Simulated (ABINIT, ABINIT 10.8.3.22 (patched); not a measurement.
# Completion of the band sum in GW: InP (F-43m)

Can a closure trick stand in for empty bands in GW on InP (F-43m)?

Main program and level: ABINIT 10.8.3.22 (patched build); LDA and many-body steps on it, plane waves.

The database entry behind the starting cell differs from later determinations by our own check (0.1 to 0.3 % short, probably kX units), so it need not match the best structure at ambient conditions.

## 1. The structure

It takes space group F-43m (No. 216, cubic). Conventional cell: a = 5.861 Å, b = 5.861 Å, c = 5.861 Å, α = 90.00°, β = 90.00°, γ = 90.00°. Nearest to In lie 4 P at 2.54 Å. Nearest to P lie 4 In at 2.54 Å. Farther neighbours are not listed.

Structure file:

```cif
data_structure
_symmetry_space_group_name_H-M 'F-43m'
_symmetry_Int_Tables_number 216
_cell_length_a 5.8610
_cell_length_b 5.8610
_cell_length_c 5.8610
_cell_angle_alpha 90.000
_cell_angle_beta 90.000
_cell_angle_gamma 90.000
_cell_volume 201.33
loop_
_atom_site_label
_atom_site_type_symbol
_atom_site_symmetry_multiplicity
_atom_site_Wyckoff_symbol
_atom_site_fract_x
_atom_site_fract_y
_atom_site_fract_z
_atom_site_occupancy
In1 In 4 a 0.00000 0.00000 0.00000 1
P1 P 4 d 0.25000 0.25000 0.75000 1
```

The cell and positions come from the Crystallography Open Database and are kept as given unless a step says otherwise.

## 2. Empty states on the mesh, 4×4×4 mesh, 51 bands

This step: ABINIT 10.8.3.22 (patched build); DFT, LDA, plane waves, norm-conserving pseudopotentials.

The sums over transitions need many empty states on a uniform mesh; this step solves for them.

Contents of run.abi:

```
acell 3*1.0 Angstrom
rprim 
  -0.000000000000 2.930500000000 2.930500000000
  2.930500000000 -0.000000000000 2.930500000000
  2.930500000000 2.930500000000 -0.000000000000
ntypat 2
znucl 49 15
natom 2
typat 1 2
xred 
  0.000000000000 0.000000000000 0.000000000000
  0.250000000000 0.250000000000 0.250000000000
pp_dirpath "pseudos"
pseudos "In.upf, P.upf"
ecut 31
ngkpt 4 4 4
nshiftk 1
shiftk 0 0 0
kptopt 1
chksymbreak 0
iscf -2
irdden 1
istwfk *1
nband 51
nbdbuf 4
tolwfr 1e-09
nstep 60
prtvol 0
indata_prefix "in"
outdata_prefix "out"
tmpdata_prefix "tmp"
```

Launch:

```sh
> abinit run.abi > log
```

Numbers of over 12 decimals in the logs are rounded to 6 here.

Log:

```text
.Version 10.8.3.22 of ABINIT. v10.8.2 released Aug 2026.

 Symmetries : space group F-4 3 m (#216); Bravais cF (face-center cubic)
[... echo of the input left out ...]
== DATASET  1 ==================================================================
-   mpi_nproc: 1, omp_nthreads: -1 (-1 if OMP is not activated)

--- !DatasetInfo
iteration_state: {dtset: 1, }
dimensions: {natom: 2, nkpt: 8, mband: 51, nsppol: 1, nspinor: 1, nspden: 1, mpw: 2826, }
cutoff_energies: {ecut:  31.0, pawecutdg:  -1.0, }
[...]
1.37132    1.39591    1.39591    1.43224    1.43224    1.43224    1.45662    1.52785
   1.52785    1.52785    1.56972    1.56972    1.56972    1.58743    1.58743    1.58743
   1.63113    1.63119    1.63205
 prteigrs : prtvol=0 or 1, do not print more k-points.

== END DATASET(S) ==============================================================
================================================================================

 -outvars: echo values of variables after computation  --------
            nband          51
             nkpt           8
          spgroup         216
 [... the other variables as echoed above ...]

 Calculation completed.
```

It took 27 s on 1 MPI rank of Arm Neoverse V1, shared host; peak memory 0.07 GiB.

This step gave:

* gap: 0.4833 eV
* k of the valence top: 0, 0, 0
* k of the conduction bottom: 0, 0, 0
* least direct gap: 0.4833 eV
* k points computed: 8
* lowest point of the top converged band, above the valence top: 38.78 eV

On this mesh the gap is 0.483 eV.

The density comes from a self-consistent run that is not shown.

## 3. Screening, 4×4×4 mesh, 47 bands, screening to 122.5 eV

The RPA dielectric matrix is built and inverted for each q.

This step: RPA screening on LDA, plane waves, norm-conserving pseudopotentials.

Edit run.abi of step 2 so:

```diff
@@ -20,10 +20,11 @@
 chksymbreak 0
-iscf -2
-irdden 1
 istwfk *1
-nband 51
-nbdbuf 4
-tolwfr 1e-09
-nstep 60
-prtvol 0
+occopt 1
+irdwfk 1
+optdriver 3
+nband 47
+ecuteps 4.5
+inclvkb 2
+awtr 1
+symchi 1
 indata_prefix "in"
```

Launch:

```sh
> abinit run.abi > log
```

Log:

```text
.Version 10.8.3.22 of ABINIT. v10.8.2 released Aug 2026.

 Symmetries : space group F-4 3 m (#216); Bravais cF (face-center cubic)
[... echo of the input left out ...]
== DATASET  1 ==================================================================
-   mpi_nproc: 1, omp_nthreads: -1 (-1 if OMP is not activated)

--- !DatasetInfo
iteration_state: {dtset: 1, }
dimensions: {natom: 2, nkpt: 8, mband: 47, nsppol: 1, nspinor: 1, nspden: 1, mpw: 2826, }
cutoff_energies: {ecut:  31.0, pawecutdg:  -1.0, }
electrons: {nelect:   1.80000000E+01, charge:   0.00000000E+00, occopt:   1.00000000E+00, tsmear:   1.00000000E-02, }

 SCREENING: Calculation of the susceptibility and dielectric matrices

 Based on a program developped by R.W. Godby, V. Olevano, G. Onida, and L. Reining.
 Incorporated in ABINIT by V. Olevano, G.-M. Rignanese, and M. Torrent.
.Using double precision arithmetic ; gwpc =  8

[... cell and pseudopotentials left out ...]
--------------------------------------------------------------------------------

 ==== K-mesh for the wavefunctions ====
 Number of points in the irreducible wedge :     8
[... list of points left out ...]
 Together with 24 symmetry operations and time-reversal symmetry
 yields    64 points in the full Brillouin Zone.

 ==== Q-mesh for the screening function ====
 Number of points in the irreducible wedge :     8
[... list of points left out ...]
 Together with 24 symmetry operations and time-reversal symmetry
 yields    64 points in the full Brillouin Zone.

 setmesh: FFT mesh size selected  =    27x   27x   27
          total number of points  =        19683

 vcoul_init : cutoff-mode = AUXILIARY_FUNCTION
 q-points for optical limit:   1
     1)      0.000010    0.000020    0.000030

- screening: taking advantage of time-reversal symmetry
- Maximum band index for partially occupied states nbvw = 9
- Remaining bands to be divided among processors   nbcw = 38
- Number of bands treated by each node ~38

 Number of electrons calculated from density =   18.0000; Expected =   18.0000
 average of density, n =  0.052993
 r_s =    1.6516
 omega_plasma =   22.2058 [eV]

 calculating chi0 at frequencies [eV] :
  1    0.000000E+00    0.000000E+00
  2    0.000000E+00    2.220578E+01

--------------------------------------------------------------------------------
  q-point number  1        q = ( 0.000000, 0.000000, 0.000000) [r.l.u.]
--------------------------------------------------------------------------------
[... chi0 elements left out ...]
 For q-point:  0.000010 0.000020 0.000030
  dielectric constant = 105.0358
  dielectric constant without local fields = 111.7082

  Average fulfillment of the sum rule on Im[epsilon] for q-point    1 :     50.74  [%]
[... wings left out ...]
  q-point number  2        q = ( 0.250000, 0.000000, 0.000000) [r.l.u.]
--------------------------------------------------------------------------------
[... chi0 elements left out ...]
  Average fulfillment of the sum rule on Im[epsilon] for q-point    2 :     73.04  [%]

 [... 6 further q-points ...]
```

The job ended after 23 s (1 MPI rank; peak memory 0.2 GiB).

This step gave:

```
ε∞ with local fields, on this mesh, along the program's q direction : 105.0
the same without local fields                                       : 111.7
plasma frequency                                                    : 22.21 eV
plane waves in the screening matrix                                 : 169
```

Local fields lower ε∞ by 6 %. The value itself is an artefact of the mesh, where one narrow direct gap carries too much weight.

## 4. 47 bands

The self-energy is evaluated for the states that the input lists, and the levels follow from it, in one-shot runs by the linearised quasiparticle equation.

This step: G0W0 on LDA, plane waves, norm-conserving pseudopotentials.

Edit run.abi of step 3 so:

```diff
@@ -23,8 +23,15 @@
 irdwfk 1
-optdriver 3
+optdriver 4
 nband 47
+gwcalctyp 0
+ecutsigx 31
+symsigma 1
+nkptgw 1
+kptgw 
+  0.0000000000 0.0000000000 0.0000000000
+bdgw 
+  7 13
 ecuteps 4.5
-inclvkb 2
-awtr 1
-symchi 1
+irdscr 1
+ppmodel 1
 indata_prefix "in"
```

Launch:

```sh
> abinit run.abi > log
```

Log:

```text
.Version 10.8.3.22 of ABINIT. v10.8.2 released Aug 2026.

 Symmetries : space group F-4 3 m (#216); Bravais cF (face-center cubic)
[... echo of the input left out ...]
== DATASET  1 ==================================================================
-   mpi_nproc: 1, omp_nthreads: -1 (-1 if OMP is not activated)

--- !DatasetInfo
iteration_state: {dtset: 1, }
dimensions: {natom: 2, nkpt: 8, mband: 47, nsppol: 1, nspinor: 1, nspden: 1, mpw: 2826, }
cutoff_energies: {ecut:  31.0, pawecutdg:  -1.0, }
electrons: {nelect:   1.80000000E+01, charge:   0.00000000E+00, occopt:   1.00000000E+00, tsmear:   1.00000000E-02, }

 SIGMA: Calculation of the GW corrections

 Based on a program developped by R.W. Godby, V. Olevano, G. Onida, and L. Reining.
 Incorporated in ABINIT by V. Olevano, G.-M. Rignanese, and M. Torrent.
.Using double precision arithmetic ; gwpc =  8

[... cell and pseudopotentials left out ...]
--------------------------------------------------------------------------------

 ==== K-mesh for the wavefunctions ====
 Number of points in the irreducible wedge :     8
[... list of points left out ...]
 Together with 24 symmetry operations and time-reversal symmetry
 yields    64 points in the full Brillouin Zone.

 ==== Q-mesh for screening function ====
 Number of points in the irreducible wedge :     8
[... list of points left out ...]
 Together with 24 symmetry operations and time-reversal symmetry
 yields    64 points in the full Brillouin Zone.

 vcoul_init : cutoff-mode = AUXILIARY_FUNCTION
 q-points for optical limit:   1
     1)      0.000010    0.000020    0.000030
 setmesh: FFT mesh size selected  =    40x   40x   40
          total number of points  =        64000

 Number of electrons calculated from density =   18.0000; Expected =   18.0000
 average of density, n =  0.052993
 r_s =    1.6516
 omega_plasma =   22.2058 [eV]

 === KS Band Gaps ===
  >>>> For spin  1
   Minimum direct gap =   0.4832 [eV], located at k-point      :   0.0000  0.0000  0.0000
   Fundamental gap    =   0.4832 [eV], Top of valence bands at :   0.0000  0.0000  0.0000
                                       Bottom of conduction at :   0.0000  0.0000  0.0000
 SIGMA fundamental parameters:
 PLASMON POLE MODEL  1
 number of plane-waves for SigmaX                 2741
 number of plane-waves for SigmaC and W            169
 number of plane-waves for wavefunctions          2741
 number of bands                                    47
 number of independent spin polarizations            1
 number of spinorial components                      1
 number of k-points in IBZ                           8
 number of q-points in IBZ                           8
 number of symmetry operations                      24
 number of k-points in BZ                           64
 number of q-points in BZ                           64
 number of frequencies for dSigma/dE                 9
 frequency step for dSigma/dE [eV]                0.25
 number of omega for Sigma on real axis              0
 max omega for Sigma on real axis  [eV]           0.00
 zcut for avoiding poles [eV]                     0.10

 EPSILON^-1 parameters (SCR file):
 dimension of the eps^-1 matrix on file            169
 dimension of the eps^-1 matrix used               169
 number of plane-waves for wavefunctions          2741
 number of bands                                    47
 number of q-points in IBZ                           8
 number of frequencies                               2
 number of real frequencies                          1
 number of imag frequencies                          1

 matrix elements of self-energy operator (all in [eV])

 Perturbative Calculation

--- !SelfEnergy_ee
iteration_state: {dtset: 1, }
kpoint     : [   0.000,    0.000,    0.000, ]
spin       : 1
KS_gap     :    0.483
QP_gap     :    0.947
Delta_QP_KS:    0.464
data: !SigmaeeData |
     Band     E0 <VxcDFT>   SigX SigC(E0)      Z dSigC/dE  Sig(E)    E-E0       E
        7   4.304 -12.469 -14.141   1.632   0.772  -0.295 -12.500  -0.031   4.273
        8   4.304 -12.469 -14.141   1.632   0.772  -0.295 -12.500  -0.031   4.273
        9   4.304 -12.469 -14.141   1.632   0.772  -0.295 -12.500  -0.031   4.273
       10   4.788 -11.577  -7.635  -3.391   0.785  -0.274 -11.144   0.433   5.220
       11   8.264 -10.509  -6.421  -3.655   0.790  -0.266 -10.167   0.342   8.607
       12   8.264 -10.509  -6.421  -3.655   0.790  -0.266 -10.167   0.342   8.607
       13   8.264 -10.509  -6.421  -3.655   0.790  -0.266 -10.167   0.342   8.607

== END DATASET(S) ==============================================================
================================================================================

 -outvars: echo values of variables after computation  --------
           etotal      0.0000000000E+00
            nband          47
             nkpt           8
          spgroup         216
 [... the other variables as echoed above ...]

 Calculation completed.
```

Run time: 6.5 s. Hardware: 1 MPI rank; peak memory 0.21 GiB.

Numbers from this step:

```
G0W0 gap on the points computed              : 0.9470 eV
starting gap on the mesh                     : 0.4833 eV
k of the valence top                         : 0, 0, 0
k of the conduction bottom                   : 0, 0, 0
Z at the valence top                         : 0.772
Z at the conduction bottom                   : 0.785
least direct G0W0 gap on the computed points : 0.9470 eV
```

The gap on the mesh goes from 0.48 eV to 0.95 eV, a correction of +0.46 eV.

## 5. Screening, 4×4×4 mesh, 17 bands, screening to 122.5 eV

This step: RPA screening on LDA, plane waves, norm-conserving pseudopotentials.

Edit run.abi of step 4 so:

```diff
@@ -23,15 +23,8 @@
 irdwfk 1
-optdriver 4
-nband 47
-gwcalctyp 0
-ecutsigx 31
-symsigma 1
-nkptgw 1
-kptgw 
-  0.0000000000 0.0000000000 0.0000000000
-bdgw 
-  7 13
+optdriver 3
+nband 17
 ecuteps 4.5
-irdscr 1
-ppmodel 1
+inclvkb 2
+awtr 1
+symchi 1
 indata_prefix "in"
```

Launch:

```sh
> abinit run.abi > log
```

Log:

```text
.Version 10.8.3.22 of ABINIT. v10.8.2 released Aug 2026.

 Symmetries : space group F-4 3 m (#216); Bravais cF (face-center cubic)
[... echo of the input left out ...]
== DATASET  1 ==================================================================
-   mpi_nproc: 1, omp_nthreads: -1 (-1 if OMP is not activated)

--- !DatasetInfo
iteration_state: {dtset: 1, }
dimensions: {natom: 2, nkpt: 8, mband: 17, nsppol: 1, nspinor: 1, nspden: 1, mpw: 2826, }
cutoff_energies: {ecut:  31.0, pawecutdg:  -1.0, }
electrons: {nelect:   1.80000000E+01, charge:   0.00000000E+00, occopt:   1.00000000E+00, tsmear:   1.00000000E-02, }

 SCREENING: Calculation of the susceptibility and dielectric matrices

 Based on a program developped by R.W. Godby, V. Olevano, G. Onida, and L. Reining.
 Incorporated in ABINIT by V. Olevano, G.-M. Rignanese, and M. Torrent.
.Using double precision arithmetic ; gwpc =  8

[... cell and pseudopotentials left out ...]
--------------------------------------------------------------------------------

 ==== K-mesh for the wavefunctions ====
 Number of points in the irreducible wedge :     8
[... list of points left out ...]
 Together with 24 symmetry operations and time-reversal symmetry
 yields    64 points in the full Brillouin Zone.

 ==== Q-mesh for the screening function ====
 Number of points in the irreducible wedge :     8
[... list of points left out ...]
 Together with 24 symmetry operations and time-reversal symmetry
 yields    64 points in the full Brillouin Zone.

 setmesh: FFT mesh size selected  =    27x   27x   27
          total number of points  =        19683

 vcoul_init : cutoff-mode = AUXILIARY_FUNCTION
 q-points for optical limit:   1
     1)      0.000010    0.000020    0.000030

- screening: taking advantage of time-reversal symmetry
- Maximum band index for partially occupied states nbvw = 9
- Remaining bands to be divided among processors   nbcw = 8
- Number of bands treated by each node ~8

 Number of electrons calculated from density =   18.0000; Expected =   18.0000
 average of density, n =  0.052993
 r_s =    1.6516
 omega_plasma =   22.2058 [eV]

 calculating chi0 at frequencies [eV] :
  1    0.000000E+00    0.000000E+00
  2    0.000000E+00    2.220578E+01

--------------------------------------------------------------------------------
  q-point number  1        q = ( 0.000000, 0.000000, 0.000000) [r.l.u.]
--------------------------------------------------------------------------------
[... chi0 elements left out ...]
 For q-point:  0.000010 0.000020 0.000030
  dielectric constant = 103.6525
  dielectric constant without local fields = 111.5875

  Average fulfillment of the sum rule on Im[epsilon] for q-point    1 :     13.68  [%]
[... wings left out ...]
  q-point number  2        q = ( 0.250000, 0.000000, 0.000000) [r.l.u.]
--------------------------------------------------------------------------------
[... chi0 elements left out ...]
  Average fulfillment of the sum rule on Im[epsilon] for q-point    2 :     39.85  [%]

 [... 6 further q-points ...]
```

Run time: 6.5 s. Hardware: 1 MPI rank; peak memory 0.14 GiB.

This step gave:

```
ε∞ with local fields, on this mesh, along the program's q direction : 103.7
the same without local fields                                       : 111.6
plasma frequency                                                    : 22.21 eV
plane waves in the screening matrix                                 : 169
```

(Continued in part 2 of 2.)

[Paths, hosts, dates, memory and timing lines, banners, echoed tables and standing remarks are left out of the program output.]

[Logs are printed without paths, hosts, clocks, repeated set-up lines and the standing remarks that a program may print on its own settings, such as how far it seeks lower states.]

[Runs of the session that timed out or met a known fault of the program may be left out.]

[Hosts, paths, dates, database ids (printed as entryN), source tags and the programs' standing remarks are cut or masked in the printed files.]

[G0W0 gaps are taken among the corrected bands and points alone; a level outside them can change the order at an edge.]

[Where the unnamed code stands beside ABINIT at settings called matched, ABINIT's density can come from a denser mesh and the files from another edition; pairs whose starting gaps differed by over 0.03 eV were left out, so agreement reads better than it is.]
